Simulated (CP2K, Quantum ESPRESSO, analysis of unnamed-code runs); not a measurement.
## Levels of Li_F in LiF (Fm-3m), rung by rung (CP2K)

We place the charge-transition levels of Li_F in LiF (Fm-3m) with atom-centred orbitals, then repeat the energies at other levels of method to see what holds. Model: a cell of 64 host atoms with 1 F taken out and 1 Li put in.

Main program and level: CP2K 2026.2; CP2K Gaussian and plane waves DFT, PBEsol, SR-DZVP basis, GTH potentials; charged supercells in a uniform background, point-charge correction with alignment at far sites; the defect is named by its starting site, which the atom put in leaves on relaxing, at some charges or all; energies and band edges count from a defect-free reference that was run again at each level.

## 1. Set-up

The cell holds 64 atoms: 33 Li and 31 F. Its edges and angles: a = 8.167 Å, b = 8.167 Å, c = 8.167 Å, α = 90.0°, β = 90.0°, γ = 90.0°. It derives from LiF (space group Fm-3m). Nearest the centre at fractional (0.252, 0.498, 0.498): Li31 at 0.00 Å, Li25 at 2.01 Å, Li28 at 2.02 Å, Li27 at 2.02 Å, Li19 at 2.02 Å, Li12 at 2.02 Å, Li57 at 2.02 Å, F14 at 2.85 Å.

Screening for the image-charge correction: ε∞ = 2.08, ε0 = 9.41, from a response run on this crystal (DFPT, PBEsol, Quantum ESPRESSO) at that run's own cell.

The cell's shortest repeat is 8.2 Å.

The lattice is that of the generated start and is not relaxed at this level, so the cell is under some stress. The defect cells started from host positions that belonged to a slightly different cell and were relaxed from there (far atoms can keep part of that offset, which is not corrected); the defect-free reference was therefore run again, with its atoms relaxed in this cell from the symmetric sites after random displacements of about 0.02 Å, and all energies, band edges, site potentials and the largest displacements by state count from it. The distances above are those of the first positions.

## 2. Band edges

Levels are counted from the valence top, which comes from the defect-free supercell, zone centre alone; the energy of the host comes from the defect-free supercell at the defects' own k-points, so that the host's part of the sampling error cancels.

The reference run again (same program, basis, grids and k-point as the defect cells; input and log not shown here) gives a total energy of -27618.511 eV, 0.357 eV below the mismatched cell, a highest filled level at -0.681 eV and a lowest empty one at 7.820 eV on its own zero.

The gap at this level is 8.50 eV.

Test of the sampling: at the zone centre alone the host's energy lies 3 meV an atom above its value on a dense mesh of the primitive cell, both taken in plane waves, close enough for the relaxations.

## 3. Relaxing each charge state

Each state starts from the atoms near the defect displaced at random, so that no symmetry of the ideal site is imposed. An odd electron count needs spin polarisation, and the total moment is held fixed to keep the state apart from its neighbours in spin. Charge +1 is shown in full.

Contents of defect.inp:

```
&GLOBAL
  PROJECT defect
  RUN_TYPE GEO_OPT
  PRINT_LEVEL LOW
&END GLOBAL
&FORCE_EVAL
  METHOD QS
  &DFT
    BASIS_SET_FILE_NAME BASIS_MOLOPT
    POTENTIAL_FILE_NAME GTH_POTENTIALS
    UKS T
    MULTIPLICITY 2
    CHARGE 1
    &MGRID
      CUTOFF 500
      REL_CUTOFF 45
      NGRIDS 5
    &END MGRID
    &QS
      METHOD GPW
      EPS_DEFAULT 1.0E-10
      EXTRAPOLATION USE_PREV_P
    &END QS
    &SCF
      SCF_GUESS ATOMIC
      EPS_SCF 1.0E-5
      MAX_SCF 150
      ADDED_MOS 16 16
      CHOLESKY OFF
      EPS_EIGVAL 1.0E-7
      &DIAGONALIZATION ON
        ALGORITHM STANDARD
      &END DIAGONALIZATION
      &MIXING ON
        METHOD BROYDEN_MIXING
        ALPHA 0.2
        BETA 1.5
        NBUFFER 8
      &END MIXING
      &SMEAR ON
        METHOD FERMI_DIRAC
        ELECTRONIC_TEMPERATURE [K] 116.045
        FIXED_MAGNETIC_MOMENT 1
      &END SMEAR
    &END SCF
    &XC
      &XC_FUNCTIONAL
        &GGA_X_PBE_SOL
        &END GGA_X_PBE_SOL
        &GGA_C_PBE_SOL
        &END GGA_C_PBE_SOL
      &END XC_FUNCTIONAL
    &END XC
    &PRINT
      &KPOINTS ON
      &END KPOINTS
      &MULLIKEN ON
        &EACH
          QS_SCF 0
          GEO_OPT 0
          CELL_OPT 0
          MD 0
        &END EACH
        ADD_LAST NUMERIC
      &END MULLIKEN
      &MO ON
        ENERGIES T
        OCCUPATION_NUMBERS T
        &EACH
          QS_SCF 0
          GEO_OPT 0
          CELL_OPT 0
          MD 0
        &END EACH
        ADD_LAST NUMERIC
      &END MO
      &E_DENSITY_CUBE ON
        STRIDE 2 2 2
        &EACH
          QS_SCF 0
          GEO_OPT 0
          CELL_OPT 0
          MD 0
        &END EACH
        ADD_LAST NUMERIC
      &END E_DENSITY_CUBE
      &V_HARTREE_CUBE ON
        STRIDE 2 2 2
        &EACH
          QS_SCF 0
          GEO_OPT 0
          CELL_OPT 0
          MD 0
        &END EACH
        ADD_LAST NUMERIC
      &END V_HARTREE_CUBE
    &END PRINT
  &END DFT
  &SUBSYS
    &CELL
      A 8.1668544000 0.0000000000 0.0000000000
      B 0.0000000000 8.1668544000 0.0000000000
      C 0.0000000000 0.0000000000 8.1668544000
      PERIODIC XYZ
    &END CELL
    &COORD
      Li  0.0385457281 0.0376028531 0.0384184000
      Li  0.0743972224 2.0892529852 2.0460999025
      Li  2.0544267281 0.0387648531 2.0550274000
      Li  2.0551257281 2.0529908531 0.0386724000
      F   0.0379537281 0.0391098531 2.0545574000
      F   0.0379587281 2.0552528531 0.0385174000
      F   2.0541057281 0.0396088531 0.0383784000
      F   2.0502735326 2.1036144168 2.0429016246
      Li  0.0400837281 0.0386168531 4.0710524000
      Li  0.0616322072 2.0676987061 6.1296059069
      Li  2.0554257281 0.0385088531 6.0864784000
      Li  2.1034290507 2.0440206023 4.0728579907
      F   0.0380157281 0.0391998531 6.0866144000
      F   0.0205487067 2.0111509088 4.0547054883
      F   2.0673876131 0.0208308842 4.0259059555
      F   2.0090062916 2.0352598884 6.0776637556
      Li  0.0388637281 4.0688348531 0.0382994000
      Li  0.0012137752 6.0524828429 2.0573779476
      Li  2.0941968680 4.0550179021 2.0277857549
      Li  2.0551407281 6.0851048531 0.0383224000
      F   -0.0043871303 4.0715781754 2.0811369601
      F   0.0379167281 6.0872778531 0.0384344000
      F   2.1018296301 4.0855777516 0.0387048108
      F   2.0849975973 6.1192147355 2.0773089473
      Li  0.0667311871 4.0894686323 4.0334898348
      Li  0.0277606377 6.0698953989 6.0398142209
      Li  2.0225127503 4.0843385429 6.1212786283
      Li  2.0585329872 6.0367453829 4.0763291172
      F   0.0086161714 4.0587805346 6.1251990277
      F   0.0347478751 6.1348956349 4.0558180539
      Li  2.0811597552 4.0442537530 4.0383826037
      F   2.0501334050 6.1185837927 6.0477584920
      Li  4.0713957281 0.0380348531 0.0380434000
      Li  4.0495345897 2.0386280497 2.0971210219
      Li  6.0868087281 0.0383808531 2.0543214000
      Li  6.0875597281 2.0539128531 0.0382514000
      F   4.0700707281 0.0391018531 2.0546074000
      F   4.0700477281 2.0552018531 0.0383374000
      F   6.0860877281 0.0391208531 0.0384804000
      F   6.0860287281 2.0552398531 2.0545894000
      Li  4.0714767281 0.0384128531 4.0711394000
      Li  4.0287888834 2.0816073967 6.0940631081
      Li  6.0873107281 0.0387818531 6.0867204000
      Li  6.0881757281 2.0549828531 4.0702294000
      F   4.0699447281 0.0391358531 6.0865754000
      F   4.0425328115 2.0284405504 4.1027293938
      F   6.0864977281 0.0391288531 4.0705974000
      F   6.0860777281 2.0551998531 6.0865474000
      Li  4.0721327281 4.0688148531 0.0383654000
      Li  4.1176886463 6.0788554396 2.0395723889
      Li  6.0875427281 4.0697018531 2.0545974000
      Li  6.0875327281 6.0855148531 0.0388124000
      F   4.0694096363 4.0365798379 2.0184588388
      F   4.0700497281 6.0871518531 0.0384194000
      F   6.0860587281 4.0712208531 0.0384904000
      F   6.0861117281 6.0872908531 2.0545254000
      Li  4.0667512776 4.0240800985 4.0520822163
      Li  4.0393364408 6.0679528020 6.1207176812
      Li  6.0866647281 4.0701438531 6.0866654000
      Li  6.0884637281 6.0866598531 4.0704574000
      F   4.1192461458 4.0704486457 6.0781137298
      F   4.0503101676 6.1279018674 4.0921333683
      F   6.0666554077 4.0564846203 4.1141718145
      F   6.0861367281 6.0872568531 6.0866194000
    &END COORD
    &KIND Li
      BASIS_SET DZVP-MOLOPT-SR-GTH-q3
      POTENTIAL GTH-PBE-q3
    &END KIND
    &KIND F
      BASIS_SET DZVP-MOLOPT-SR-GTH-q7
      POTENTIAL GTH-PBE-q7
    &END KIND
    &PRINT
      &ATOMIC_COORDINATES ON
      &END ATOMIC_COORDINATES
      &CELL ON
      &END CELL
    &END PRINT
  &END SUBSYS
  &PRINT
    &FORCES ON
    &END FORCES
  &END PRINT
&END FORCE_EVAL
&MOTION
  &GEO_OPT
    OPTIMIZER BFGS
    MAX_ITER 80
    MAX_FORCE [eV*angstrom^-1] 0.04
    RMS_FORCE [eV*angstrom^-1] 0.04
    MAX_DR 5.0E-2
    RMS_DR 3.0E-2
  &END GEO_OPT
  &PRINT
    &TRAJECTORY ON
    &END TRAJECTORY
    &CELL ON
    &END CELL
    &FORCES ON
    &END FORCES
    &RESTART OFF
    &END RESTART
    &RESTART_HISTORY OFF
    &END RESTART_HISTORY
  &END PRINT
&END MOTION
```

Run with:

```bash
> OMP_NUM_THREADS=1 cp2k.psmp -i defect.inp -o defect.out
```

Numbers of over 12 decimals in the logs are rounded to 6 here.

The program printed:

```text
CP2K| version string:                                       CP2K version 2026.2
 CP2K| Input file name                                                defect.inp

[...]
GLOBAL| Basis set file name                                        BASIS_MOLOPT
 GLOBAL| Potential file name                                      GTH_POTENTIALS
[...]
GLOBAL| Project name                                                     defect
 GLOBAL| Run type                                                        GEO_OPT
[...]
GLOBAL| Total number of message passing processes                             1
 GLOBAL| Number of threads for this process                                    1
[...]
CELL| Volume [angstrom^3]:                                           544.708859
 CELL| Vector a [angstrom]:       8.167     0.000     0.000   |a| =     8.166854
 CELL| Vector b [angstrom]:       0.000     8.167     0.000   |b| =     8.166854
 CELL| Vector c [angstrom]:       0.000     0.000     8.167   |c| =     8.166854
 CELL| Angle (b,c), alpha [degree]:                                    90.000000
 CELL| Angle (a,c), beta  [degree]:                                    90.000000
 CELL| Angle (a,b), gamma [degree]:                                    90.000000
 CELL| Numerically orthorhombic:                                             YES
 CELL| Periodicity                                                           XYZ

[...]
TOTAL NUMBERS AND MAXIMUM NUMBERS

  Total number of            - Atomic kinds:                                   2
                             - Atoms:                                         64
                             - Shell sets:                                    64
                             - Shells:                                       287
                             - Primitive Cartesian functions:                320
                             - Cartesian basis functions:                    632
                             - Spherical basis functions:                    601

  Maximum angular momentum of- Orbital basis functions:                        2
                             - Local part of the GTH pseudopotential:          6
                             - Non-local part of the GTH pseudopotential:      0

 MODULE QUICKSTEP: ATOMIC COORDINATES IN ANGSTROM

   Atom Kind Element         X             Y             Z       Z(eff)     Mass
[... as in the input ...]

 SCF PARAMETERS         Density guess:                                    ATOMIC
                        --------------------------------------------------------
                        max_scf:                                             150
                        max_scf_history:                                       0
                        max_diis:                                              4
                        --------------------------------------------------------
                        eps_scf:                                        1.00E-05
                        eps_scf_history:                                0.00E+00
                        eps_diis:                                       1.00E-01
                        eps_eigval:                                     1.00E-07
                        --------------------------------------------------------
                        level_shift [a.u.]:                             0.000000
                        added MOs                                        16   16
                        --------------------------------------------------------
                        Mixing method:                            BROYDEN_MIXING
                                                charge density mixing in g-space
                        --------------------------------------------------------
                        Smear method:                                FERMI_DIRAC
                        Electronic temperature [K]:                        116.0
                        Electronic temperature [a.u.]:                  3.67E-04
                        Accuracy threshold:                             1.00E-10
                        Fixed magnetic moment set to:                        1.0
                        --------------------------------------------------------
                        No outer SCF

 BFGS| Use rational function optimization for step estimation:                NO
 BFGS| Use model Hessian for initial guess:                                  YES
 BFGS| Restart Hessian:                                                       NO
 BFGS| Trust radius:                                                       0.472

[...]
***                     STARTING GEOMETRY OPTIMIZATION                      ***
 ***                                   BFGS                                  ***
[...]
Extrapolation method: initial_guess

 Spin 1

 Number of electrons:                                                        158
 Number of occupied orbitals:                                                158
 Number of molecular orbitals:                                               174

 Spin 2

 Number of electrons:                                                        157
 Number of occupied orbitals:                                                157
[...]
***                    GEOMETRY OPTIMIZATION COMPLETED                      ***
[...]
write_final_structure: Optimization converged, writing XYZ file gladly:
  defect-FINAL-1_31.xyz

 write_final_structure: Optimization converged, writing CIF file gladly:
  defect-FINAL-1_31.cif

 write_final_structure: Done!

                    Reevaluating energy at the minimum

 Extrapolation method: previous_p

 Spin 1

 Number of electrons:                                                        158
 Number of occupied orbitals:                                                158
 Number of molecular orbitals:                                               174

 Spin 2

 Number of electrons:                                                        157
 Number of occupied orbitals:                                                157
 Number of molecular orbitals:                                               173

 Number of orbital functions:                                                601
 Number of independent orbital functions:                                    601

 SCF WAVEFUNCTION OPTIMIZATION

  Step     Update method    Convergence         Total energy    Change
  ------------------------------------------------------------------------------
     1 Broy./Diag. 0.20E+00     0.00013898      -998.1659771514 -9.98E+02
     2 Broy./Diag. 0.20E+00     0.00000052      -998.1660133398 -3.62E-05

  *** SCF run converged in     2 steps ***

  Electronic density on regular grids:       -314.9999999844        0.0000000156
  Core density on regular grids:              315.9999999790       -0.0000000210
  Total charge density on r-space grids:        0.9999999946
  Total charge density g-space grids:           0.9999999946

  Overlap energy of the core charge distribution:               4.76e-12
  Self energy of the core charge distribution:              -2203.140797
  Core Hamiltonian energy:                                    573.500971
  Hartree energy:                                             834.831376
  Exchange-correlation energy:                               -203.357564
  Electronic entropic energy:                                  -0.000000
  Fermi energy:                                                 0.252645

  Total energy:                                              -998.166013
  Total energy (extrapolated to T->0):                       -998.166013

 MO| ALPHA EIGENVALUES AND OCCUPATION NUMBERS
 MO|
 MO|  Index      Eigenvalue [a.u.]        Eigenvalue [eV]             Occupation
 [... lower levels ...]
 MO|    149              -0.032869              -0.894416               1.000000
 MO|    150              -0.032686              -0.889444               1.000000
 MO|    151              -0.032548              -0.885678               1.000000
 MO|    152              -0.032480              -0.883819               1.000000
 MO|    153              -0.032398              -0.881602               1.000000
 MO|    154              -0.032334              -0.879864               1.000000
 MO|    155              -0.027679              -0.753187               1.000000
 MO|    156              -0.027474              -0.747593               1.000000
 MO|    157              -0.027424              -0.746239               1.000000
 MO|    158               0.169249               4.605491               1.000000
[...]
MO| Sum:                                                             158.000000
 MO| E(Fermi):            0.287653 a.u.          7.827424 eV
 MO| Band gap:            0.130121 a.u.          3.540781 eV

 MO| BETA EIGENVALUES AND OCCUPATION NUMBERS
 MO|
 MO|  Index      Eigenvalue [a.u.]        Eigenvalue [eV]             Occupation
 [... lower levels ...]
[...]
MO|    169               0.395304              10.756756               0.000000
 MO|    170               0.396181              10.780646               0.000000
 MO|    171               0.396609              10.792267               0.000000
 MO|    172               0.403037              10.967193               0.000000
 MO|    173               0.405128              11.024083               0.000000
 MO| Sum:                                                             157.000000
 MO| E(Fermi):            0.217637 a.u.          5.922193 eV
 MO| Band gap:            0.256646 a.u.          6.983685 eV

  Integrated spin density:                                          1.0000000000
  Integrated absolute spin density:                                 1.0079269470

 The sum of alpha and beta density is written in Cube    file format to the file:

 defect-ELECTRON_DENSITY-1_31.cube

 The spin density is written in Cube    file format to the file:

 defect-SPIN_DENSITY-1_31.cube

 !-----------------------------------------------------------------------------!
                     Mulliken Population Analysis

 #  Atom  Element  Kind  Atomic population (alpha,beta) Net charge  Spin moment
       1     Li       1         1.189856     1.156578     0.653567     0.033278
       2     Li       1         1.130846     1.160309     0.708846    -0.029463
       3     Li       1         1.089345     1.153326     0.757329    -0.063981
       4     Li       1         1.091340     1.154833     0.753826    -0.063493
       5     F        2         3.836416     3.836618    -0.673033    -0.000202
       6     F        2         3.836271     3.836467    -0.672738    -0.000196
       7     F        2         3.836278     3.836962    -0.673240    -0.000684
       8     F        2         3.817453     3.831528    -0.648981    -0.014075
       9     Li       1         1.106379     1.166743     0.726878    -0.060364
      10     Li       1         1.157031     1.162885     0.680083    -0.005854
[...]
60     Li       1         1.106202     1.165824     0.727974    -0.059623
      61     F        2         3.826361     3.834821    -0.661181    -0.008460
      62     F        2         3.826033     3.834619    -0.660652    -0.008586
      63     F        2         3.833065     3.832907    -0.665972     0.000158
      64     F        2         3.834570     3.834808    -0.669378    -0.000238
 # Total charge and spin      158.000000   157.000000     1.000000     1.000000

 !-----------------------------------------------------------------------------!

 ENERGY| Total FORCE_EVAL ( QS ) energy [hartree]           -998.166013
```

Wall time 2 h (1 thread of AMD EPYC 9R45, shared host); peak memory 2.1 GiB.

The trajectory file begins after the first move, so step 0 below is not the start; the moves count from the displaced start. The last entry is the final structure solved once more.

[end of part 1 of 2]

[Logs are printed without paths, hosts, clocks, repeated set-up lines and the standing remarks that a program may print on its own settings, such as how far it seeks lower states.]

[Hosts, paths, dates, database ids (printed as entryN), source tags and the programs' standing remarks are cut or masked in the printed files.]

[For some hosts the program warned that the k-mesh of the response run may be too coarse for force constants and the static dielectric constant; such warnings are not shown here.]

[Charge tables in the logs are Mulliken or Hirshfeld populations, whose sizes and signs can differ; where basis functions stand at a vacancy, SIESTA counts their charge against the missing atom's valence.]

[In relaxation paths of CP2K, step 0 can be the structure after the first move, since the trajectory file begins there, and the last row can be the final structure solved once more.]

[This study's Quantum ESPRESSO runs used version 7.5.]
